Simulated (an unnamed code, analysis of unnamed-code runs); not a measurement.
# Li6MgBr8 (Fm-3m): V_Br (site 2), q = 0

Wanted: the geometry of V_Br (site 2) at charge 0 in Li6MgBr8 (Fm-3m), and the states that it brings. We take a cell of 120 host atoms with 1 Br taken out.

Program: the unnamed code. Level of theory: plane-wave PAW DFT, PBEsol; relaxation and single points of a defect supercell. Results are calculated unless marked as measured.

## Step 1: Starting point

The cell holds 119 atoms: 48 Li, 8 Mg and 63 Br. Cell: a = 15.340 Å, b = 15.340 Å, c = 15.340 Å, α = 60.0°, β = 60.0°, γ = 60.0°. It derives from Li6MgBr8 (space group Fm-3m). Nearest the centre at fractional (0.375, 0.375, 0.375): Li20 at 2.71 Å, Li33 at 2.71 Å, Li62 at 2.71 Å, Li46 at 2.71 Å, Li94 at 2.71 Å, Li75 at 2.71 Å, Br41 at 3.84 Å, Br12 at 3.84 Å.

Known beforehand: the electronic dielectric constant, 3.52, and the static one, 11.03, from a response run on this crystal (DFPT, PBEsol) at that run's own cell.

The cell's shortest repeat is 15.3 Å.

The run is spin-polarised, with the moment locked to 1 μB.

## Step 2: Relaxation, PBEsol

Random displacements of about 0.08 Å break the site symmetry at the start, so that the relaxation can reach a distorted minimum if there is one. Forces are taken at the zone centre alone. The electron count is odd, so at least one spin is unpaired; this run locks the moment at 1 μB.

Input file q0_M1.relax_smeared/input.yaml:

```yaml
crystal:
  lattice:
    - [0.0, 5.42357296, 5.42357296]
    - [5.42357296, 0.0, 5.42357296]
    - [5.42357296, 5.42357296, 0.0]
  atoms:
    - { symbol: Li, position: [0.0, 0.5, 0.0] }
    - { symbol: Li, position: [0.5, 0.0, 0.0] }
    - { symbol: Li, position: [0.0, 0.5, 0.5] }
    - { symbol: Li, position: [0.5, 0.0, 0.5] }
    - { symbol: Li, position: [0.0, 0.0, 0.5] }
    - { symbol: Li, position: [0.5, 0.5, 0.0] }
    - { symbol: Mg, position: [0.0, 0.0, 0.0] }
    - { symbol: Br, position: [0.25, 0.25, 0.25] }
    - { symbol: Br, position: [0.75, 0.75, 0.75] }
    - { symbol: Br, position: [0.24494824, 0.75505176, 0.24494824] }
    - { symbol: Br, position: [0.24494824, 0.75505176, 0.75505176] }
    - { symbol: Br, position: [0.75505176, 0.24494824, 0.24494824] }
    - { symbol: Br, position: [0.75505176, 0.75505176, 0.24494824] }
    - { symbol: Br, position: [0.24494824, 0.24494824, 0.75505176] }
    - { symbol: Br, position: [0.75505176, 0.24494824, 0.75505176] }
  supercell: [2, 2, 2]
  defects: [{ vacancy: 8 }]
basis:
  ecutwfc: 420
  xc_grid: 2
hamiltonian:
  xc: pbesol
kpoints:
  mp_grid: { grid: [1, 1, 1] }
magnetization:
  spin_polarized: true
  initial_magnetization: 1
  spin_locking: { lock_magnetization: hard }
scf:
  occupations: { method: fermi_dirac, width: 0.01 }
  max_iter: 80
output:
  forces: true
  charged_corrections: { epsilon: 3.52, static_epsilon: 11.03 }
relax:
  f_tol: 0.01
  max_steps: 80
  random_displacement: { amplitude: 0.08, seed: 7 }
checkpoint:
  write: "../q0_M1.relax_smeared.run"
  compress: false
  write_wavefunctions: true
  write_every: 100000
```

Run with:

```console
dft run input.yaml --threads 4 --pin off --max-ram 7536MiB --backend cpu --events-out ev --progress --plain --runs-dir out
```

Numbers of over 12 decimals in the logs are rounded to 6 here.

What it wrote:

```text
[... repeated set-up lines and file paths are left out, and long positions are rounded to six places ...]
Engine: dft, aarch64-unknown-linux-gnu
Pseudopotentials: kind: paw
Pseudopotential: Li, paw, valence charge 3, recommended cutoff 420 eV (normal), Li.paw
Pseudopotential: Mg, paw, valence charge 10, recommended cutoff 420 eV (normal), Mg.paw
Pseudopotential: Br, paw, valence charge 7, recommended cutoff 420 eV (normal), Br.paw
Functional definition: PBEsol
  exchange = pbesol_x
  correlation = pbesol_c
Crystal: 119 atoms, lattice volume = 2552.563 Å³
Basis set: ecut = 420 eV, 49805 PW (Γ), exchange–correlation on 216×216×216 points (8 copies of the dense FFT grid, shifted against one another)
Bands: 452, of which v1, the nominal top of the filled ones, is band 333 counted from 1 (332 counted from 0)
Symmetry: 1 space group operations
k-points: 1
Non-local potential: Li, projectors of the file, l = 0: 3, l = 1: 2, l = 2: 1
Non-local potential: Mg, projectors of the file, l = 0: 3, l = 1: 2, l = 2: 1
Non-local potential: Br, projectors of the file, l = 0: 2, l = 1: 2, l = 2: 2
PAW form: soft (Blöchl's): semilocal exchange-correlation on the pseudo side does not see the compensation charge
PAW frozen core: Mg, regenerated for the run's functional, and the local potential with it (the file was generated under x = pbe(κ = 0.804, μ = 0.219515), c = pbe(β = 0.066725))
PAW frozen core: Br, regenerated for the run's functional, and the local potential with it (the file was generated under x = pbe(κ = 0.804, μ = 0.219515), c = pbe(β = 0.066725))
PAW one-centre angular grid: Li, 110 points (default); XC on 64 Gauss nodes
PAW one-centre angular grid: Mg, 110 points (default); XC on 64 Gauss nodes
PAW one-centre angular grid: Br, 110 points (default); XC on 64 Gauss nodes
Initial density: superposition of atomic densities (chi_scale 0.1, normalization cell, long waves kept (reshape's long-wave potential 0.19 eV rms))
Starting moments: Σ|m| = 1 μB on 119 of 119 sites
Initial wavefunctions: pseudopotential atomic-orbital guess
Functional: x = pbesol(κ = 0.804, μ = 0.123457), c = pbesol(β = 0.046)
SCF iter   1: F=—  HF=-197632.721645 eV  |F-HF|=—  |Δ(HF+E_count)|=         —  Δρ=1.78e-2 (↑1.71e-2 ↓1.78e-2)  dr2=4.47e1  dr2_m=3.23e-2  M=1.000 μB ∫|m|=1.010 μB  β_m=0.30  ethr=3.10e-3  ⟨swp⟩=7.0  Hψ=4110  notcnv=0  defer=184
preconditioner: auto → Resta (q_TF=auto, 2.180 Å⁻¹)  ε∞=3.8  [insulator: Δε(μ)=1.069 eV  Ē_g=8.557 eV  σ=0.010 eV  W_gap=1.00  n_scr=458 (ndim 8)  ℏωp=14.3 eV  f_vac=0.002  D(μ)=0.00/eV (n_scr^D=0)  ε∞_Penn≈3.8]
spin=Collinear: Resta preconditioning applied to the charge; magnetization (m = ρ↑ − ρ↓) channel mixes plain (no charge-response kernel on spin).
SCF iter   2: F=—  HF=-197624.239582 eV  |F-HF|=—  |Δ(HF+E_count)|=    8.48e0  Δρ=1.20e-2 (↑1.14e-2 ↓1.20e-2)  dr2=1.91e1  dr2_m=1.75e-2  M=1.000 μB ∫|m|=1.012 μB  β_m=0.58  ethr=3.10e-3  ⟨swp⟩=3.0  Hψ=1692  notcnv=0  defer=226
SCF iter   3: F=—  HF=-197618.447674 eV  |F-HF|=—  |Δ(HF+E_count)|=    5.79e0  Δρ=2.18e-3 (↑2.12e-3 ↓2.18e-3)  dr2=6.72e-1  dr2_m=3.64e-4  M=1.000 μB ∫|m|=1.030 μB  β_m=0.79  ethr=2.88e-3  ⟨swp⟩=4.0  Hψ=2413  notcnv=0  defer=224
SCF iter   4: F=—  HF=-197618.336402 eV  |F-HF|=—  |Δ(HF+E_count)|=   1.11e-1  Δρ=3.65e-4 (↑3.56e-4 ↓3.65e-4)  dr2=2.32e-2  dr2_m=1.01e-5  M=1.000 μB ∫|m|=1.035 μB  β_m=0.89  ethr=1.01e-4  ⟨swp⟩=3.5  Hψ=1377  notcnv=0  defer=224
SCF iter   5: F=—  HF=-197618.349493 eV  |F-HF|=—  |Δ(HF+E_count)|=   1.31e-2  Δρ=9.92e-5 (↑9.77e-5 ↓9.92e-5)  dr2=2.68e-3  dr2_m=1.68e-6  M=1.000 μB ∫|m|=1.035 μB  β_m=0.95  ethr=3.49e-6  ⟨swp⟩=4.5  Hψ=1092  notcnv=0  defer=224
SCF iter   6: F=—  HF=-197618.350928 eV  |F-HF|=—  |Δ(HF+E_count)|=   1.43e-3  Δρ=2.92e-5 (↑2.92e-5 ↓2.80e-5)  dr2=2.17e-4  dr2_m=8.24e-8  M=1.000 μB ∫|m|=1.035 μB  β_m=0.97  ethr=4.03e-7  ⟨swp⟩=3.5  Hψ=1206  notcnv=0  defer=224
SCF iter   7: F=—  HF=-197618.351140 eV  |F-HF|=—  |Δ(HF+E_count)|=   2.12e-4  Δρ=9.24e-6 (↑9.05e-6 ↓9.24e-6)  dr2=1.81e-5  dr2_m=8.93e-9  M=1.000 μB ∫|m|=1.035 μB  β_m=0.99  ethr=3.26e-8  ⟨swp⟩=2.0  Hψ=1460  notcnv=0  defer=224
SCF iter   8: F=-197618.351164 eV  HF=-197618.351163 eV  |F-HF|=1.04e-6  |Δ(HF+E_count)|=   2.31e-5  Δρ=2.39e-6 (↑2.36e-6 ↓2.39e-6)  dr2=8.69e-7  dr2_m=7.23e-10  M=1.000 μB ∫|m|=1.035 μB  ethr=3.76e-10  ⟨swp⟩=4.0  Hψ=2621  notcnv=0
SCF 1 converged in 8 iterations: F = -197618.351164 eV  dr2 = 8.69e-7
  greatest PAW one-centre occupation: 1.000 electrons in one spin orbital (limit 2), on the Mg atom at site 110 (counted from 0), in its partial waves of l = 0
relax step   1: F+E_penalty+E_count = -197618.35116401 eV  Δ(F+E_penalty+E_count) = +0.000e0 eV  max|allowed force component| = 6.238e-1 eV/Å  Δτ_max = 0.0000 Å  (8 SCF iters, dr2 threshold 2.50e-6 eV, accepted)
[... the SCF cycles and remarks between the steps are left out from here to the last step ...]
relax step   2: F+E_penalty+E_count = -197618.86783730 eV  Δ(F+E_penalty+E_count) = -5.167e-1 eV  max|allowed force component| = 3.386e-1 eV/Å  Δτ_max = 0.1935 Å  (5 SCF iters, dr2 threshold 2.43e-5 eV, accepted)
relax step   3: F+E_penalty+E_count = -197619.25404817 eV  Δ(F+E_penalty+E_count) = -3.862e-1 eV  max|allowed force component| = 2.197e-2 eV/Å  Δτ_max = 0.1110 Å  (5 SCF iters, dr2 threshold 7.16e-6 eV, accepted)
SCF iter   1: F=—  HF=-197619.257805 eV  |F-HF|=—  |Δ(HF+E_count)|=         —  Δρ=2.91e-4 (↑2.67e-4 ↓2.91e-4)  dr2=6.79e-3  dr2_m=6.21e-6  M=1.000 μB ∫|m|=1.035 μB  β_m=0.30  ethr=6.82e-6  ⟨swp⟩=6.0  Hψ=2452  notcnv=0  defer=226
SCF iter   2: F=—  HF=-197619.257296 eV  |F-HF|=—  |Δ(HF+E_count)|=   5.09e-4  Δρ=2.06e-4 (↑1.90e-4 ↓2.06e-4)  dr2=3.36e-3  dr2_m=3.01e-6  M=1.000 μB ∫|m|=1.035 μB  β_m=0.65  ethr=1.02e-6  ⟨swp⟩=1.5  Hψ=1041  notcnv=0  defer=226
SCF iter   3: F=—  HF=-197619.256905 eV  |F-HF|=—  |Δ(HF+E_count)|=   3.91e-4  Δρ=1.87e-5 (↑1.74e-5 ↓1.87e-5)  dr2=4.11e-5  dr2_m=5.95e-8  M=1.000 μB ∫|m|=1.035 μB  β_m=0.81  ethr=5.05e-7  ⟨swp⟩=2.0  Hψ=1234  notcnv=0  defer=226
SCF iter   4: F=—  HF=-197619.257001 eV  |F-HF|=—  |Δ(HF+E_count)|=   9.52e-5  Δρ=4.27e-6 (↑4.09e-6 ↓4.27e-6)  dr2=1.71e-6  dr2_m=1.90e-9  M=1.000 μB ∫|m|=1.035 μB  β_m=0.90  ethr=6.19e-9  ⟨swp⟩=2.0  Hψ=1206  notcnv=0  defer=226
iter 5 did not close the SCF: its close was put off for a magnetic moment that had not settled (scf_convergence_deferred on its scf_iter line)
SCF iter   5: F=-197619.257002 eV  HF=-197619.257002 eV  |F-HF|=5.78e-8  |Δ(HF+E_count)|=   1.24e-6  Δρ=9.46e-7 (↑7.99e-7 ↓9.46e-7)  dr2=6.79e-8  dr2_m=7.05e-10  M=1.000 μB ∫|m|=1.035 μB  β_m=0.95  ethr=1.50e-11  ⟨swp⟩=3.0  Hψ=3155  notcnv=0
SCF iter   6: F=-197619.257002 eV  HF=-197619.257002 eV  |F-HF|=1.08e-9  |Δ(HF+E_count)|=   6.69e-8  Δρ=1.40e-7 (↑1.40e-7 ↓1.38e-7)  dr2=2.85e-9  dr2_m=3.73e-12  M=1.000 μB ∫|m|=1.035 μB  ethr=1.02e-11  ⟨swp⟩=1.0  Hψ=2243  notcnv=0
SCF 4 converged in 6 iterations: F = -197619.257002 eV  dr2 = 2.85e-9
relax step   4: F+E_penalty+E_count = -197619.25700196 eV  Δ(F+E_penalty+E_count) = -2.954e-3 eV  max|allowed force component| = 2.066e-3 eV/Å  Δτ_max = 0.0232 Å  (6 SCF iters, accepted)
NSCF: frozen V_eff on 1 k-points
the search or the solves at the SCF's close may have found levels that the self-consistency loop had missed (the run counts none). By its estimate they hold under 1e-12 electrons; where the run keeps them, the occupations were computed again with them
the band table was solved once a step of the walk had ended and its energy, with any forces and stress, was formed, with the checks that follow a solve (4336 applications of the Hamiltonian). They found nothing against the state; [...]
SCF converged after 6 iterations
Stability checked in part: among states of this total moment the steps that led to this state did not find it unstable. No probe was made; neither looks for a lower state of another moment (fixed_total_moment; see scf.lower_state_search)
Magnetization: 1.0000 μB (333.0000 up, 332.0000 down)
Absolute magnetization: 1.0358 μB (∫|ρ↑−ρ↓|, with the PAW one-centre terms)
Spin contamination: 0.0014 ħ² per cell (⟨S²⟩ above its minimum at these occupations)
Per-site moments (μB) at R_I (Å): [(9.20442283171527e-5, 1.118637), (9.182651158432499e-5, 1.118247), (9.199235212475752e-5, 1.118551), [... 116 left out ...]
Free energy (F): -197619.257002 eV
Harris-Foulkes:  -197619.257002 eV  (|F-HF|=1.08e-9)
Internal energy: -197619.257002 eV  (E = F + TS)
E sigma→0 (E₀):  -197619.257002 eV
Fermi energy:    6.239416 (↑ 6.399822, ↓ 4.499356) eV
--- Per-component energies (eV) ---
  E_band       = -7996.667449
  E_kinetic    = 10108.771303
  E_local      = -34469.962964  (includes V_loc(G=0)·N_el)
  E_nonlocal   = 3629.588115
  E_hartree    = 10908.272284
  E_xc         = -17265.421830
  E_vxc        = -7564.891528  (∫ρ·V_xc dr)
  E_paw        = -141971.533288  (= ΣΔE_a)
  E_vpaw       = -1516.717822  (= ΣTr[D̂ρ^β])
  E_aug_tail   = 0.000703  (compensation charges beyond the density's cutoff)
  E_ewald      = -28565.255254
  E_core_change = 6.283929  (= ΣΔE_core)
  E_smearing   = -0.000000  (= −TS)
  E_closure    = 0.000000  (closes the sum)
  Σ components = -197619.257002   (vs F -197619.257002, Δ=0.00e0)
--- Forces (eV/Å), atoms counted from 1 ---
  atom   1  Li    -0.00034651    -0.00049865    -0.00008453
  atom   2  Li    -0.00146419     0.00021407    -0.00007488
  [... 7 atoms left out ...]
  atom  10  Br    -0.00042965    -0.00038617     0.00013537
  [... 9 atoms left out ...]
  atom  20  Li     0.00058692     0.00050069     0.00052459
  [... 3 atoms left out ...]
  atom  24  Br    -0.00006610    -0.00032703    -0.00010136
  [... 2 atoms left out ...]
  atom  27  Br    -0.00002137     0.00037772     0.00022746
  [... 5 atoms left out ...]
  atom  33  Li    -0.00006281     0.00100528    -0.00064456
  [... 9 atoms left out ...]
  atom  43  Br     0.00008528    -0.00018146    -0.00030897
  [... 2 atoms left out ...]
  atom  46  Li     0.00192074    -0.00059358    -0.00023117
  [... 15 atoms left out ...]
  atom  62  Li    -0.00059239    -0.00000215     0.00065603
  [... 12 atoms left out ...]
  atom  75  Li    -0.00051608    -0.00153257     0.00035295
  [... 18 atoms left out ...]
  atom  94  Li     0.00043734    -0.00001135    -0.00149254
  [... 25 atoms left out ...]
  max |Σ_I F_I| component: 8.14e-6 eV/Å
--- Band table (eV) ---
  k-point 0 ↑: bands = ["-71.4471", "-71.4469", "-71.4465", "-71.4464", [... 444 left out ...] "11.0728", "11.0728", "11.1778", "11.1778"]
  k-point 0 ↓: bands = ["-71.4471", "-71.4469", "-71.4466", "-71.4465", [... 444 left out ...] "11.0778", "11.0779", "11.1847", "11.1847"]
--- Relaxed structure (4 steps of the walk, 4 accepted, 0 SCFs on fresh bases) ---
  F+E_penalty+E_count = -197619.25700196 eV   max|allowed force component| = 2.066e-3 eV/Å
  atoms:
    - { symbol: Li, position: [-0.000196, 0.250215, 0.000114] }
    - { symbol: Li, position: [0.249767, 0.000277, 0.000106] }
    [... 7 atoms left out ...]
    - { symbol: Br, position: [0.123997, 0.377538, 0.377374] }
    [... 9 atoms left out ...]
    - { symbol: Li, position: [0.250930, 0.251326, 0.498892] }
    [... 3 atoms left out ...]
    - { symbol: Br, position: [0.124066, 0.377498, 0.621234] }
    [... 2 atoms left out ...]
    - { symbol: Br, position: [0.377109, 0.377507, 0.621267] }
    [... 5 atoms left out ...]
    - { symbol: Li, position: [0.250890, 0.499215, 0.251125] }
    [... 9 atoms left out ...]
    - { symbol: Br, position: [0.124057, 0.621407, 0.377355] }
    [... 2 atoms left out ...]
    - { symbol: Li, position: [0.251221, 0.498846, 0.498706] }
    [... 15 atoms left out ...]
    - { symbol: Li, position: [0.498564, 0.251404, 0.251355] }
    [... 12 atoms left out ...]
    - { symbol: Li, position: [0.498726, 0.251228, 0.499129] }
    [... 18 atoms left out ...]
    - { symbol: Li, position: [0.498846, 0.499126, 0.251068] }
    [... 25 atoms left out ...]
```

Wall time 5.9 min (4 threads of Arm Neoverse V1, shared host); peak memory 6.1 GiB.

Step by step:

| step | energy less that of the first step (eV) | largest force component (eV/Å) |
| --- | --- | --- |
| 1 | 0.0000 | 0.6238 |
| 2 | -0.5167 | 0.3386 |
| 3 | -0.9029 | 0.0220 |
| 4 | -0.9058 | 0.0021 |

The atoms that moved most (Å, from the sites as typed, ahead of the random displacement, the mean shift of all atoms taken out):

| atom | dx | dy | dz | length |
| --- | --- | --- | --- | --- |
| Li46 | -0.030 | 0.000 | 0.000 | 0.030 |
| Li62 | 0.027 | 0.000 | -0.001 | 0.027 |
| Br12 | 0.017 | 0.017 | -0.005 | 0.025 |
| Br44 | -0.017 | -0.005 | -0.017 | 0.025 |
| Br73 | 0.017 | -0.017 | 0.004 | 0.024 |
| Br24 | -0.017 | 0.005 | 0.017 | 0.024 |
| Li20 | -0.001 | -0.001 | 0.024 | 0.024 |
| Br70 | -0.005 | -0.016 | -0.017 | 0.024 |

The largest force component ends at 0.0021 eV/Å, within the tolerance of 0.01 eV/Å. The energy fell by 0.91 eV, counted from the randomly displaced start.

The atoms nearest to the centre after the run:

| atom | distance (Å) |
| --- | --- |
| Li62 | 2.682 |
| Li46 | 2.685 |
| Li20 | 2.687 |
| Li75 | 2.689 |
| Li94 | 2.690 |
| Li33 | 2.690 |
| Br73 | 3.809 |
| Br12 | 3.810 |
| Br14 | 3.810 |
| Br69 | 3.810 |
| Br70 | 3.811 |
| Br26 | 3.812 |
| Br10 | 3.813 |
| Br41 | 3.813 |
| Br27 | 3.814 |
| Br24 | 3.814 |

[end of part 1 of 2]

[Logs are printed without paths, hosts, clocks, repeated set-up lines and the standing remarks that a program may print on its own settings, such as how far it seeks lower states.]

[Hosts, paths, dates, database ids (printed as entryN), source tags and the programs' standing remarks are cut or masked in the printed files.]

[A defect's name tells the site on which it was built; relaxed atoms can leave that site.]

[For some hosts the program warned that the k-mesh of the response run may be too coarse for force constants and the static dielectric constant; such warnings are not shown here.]
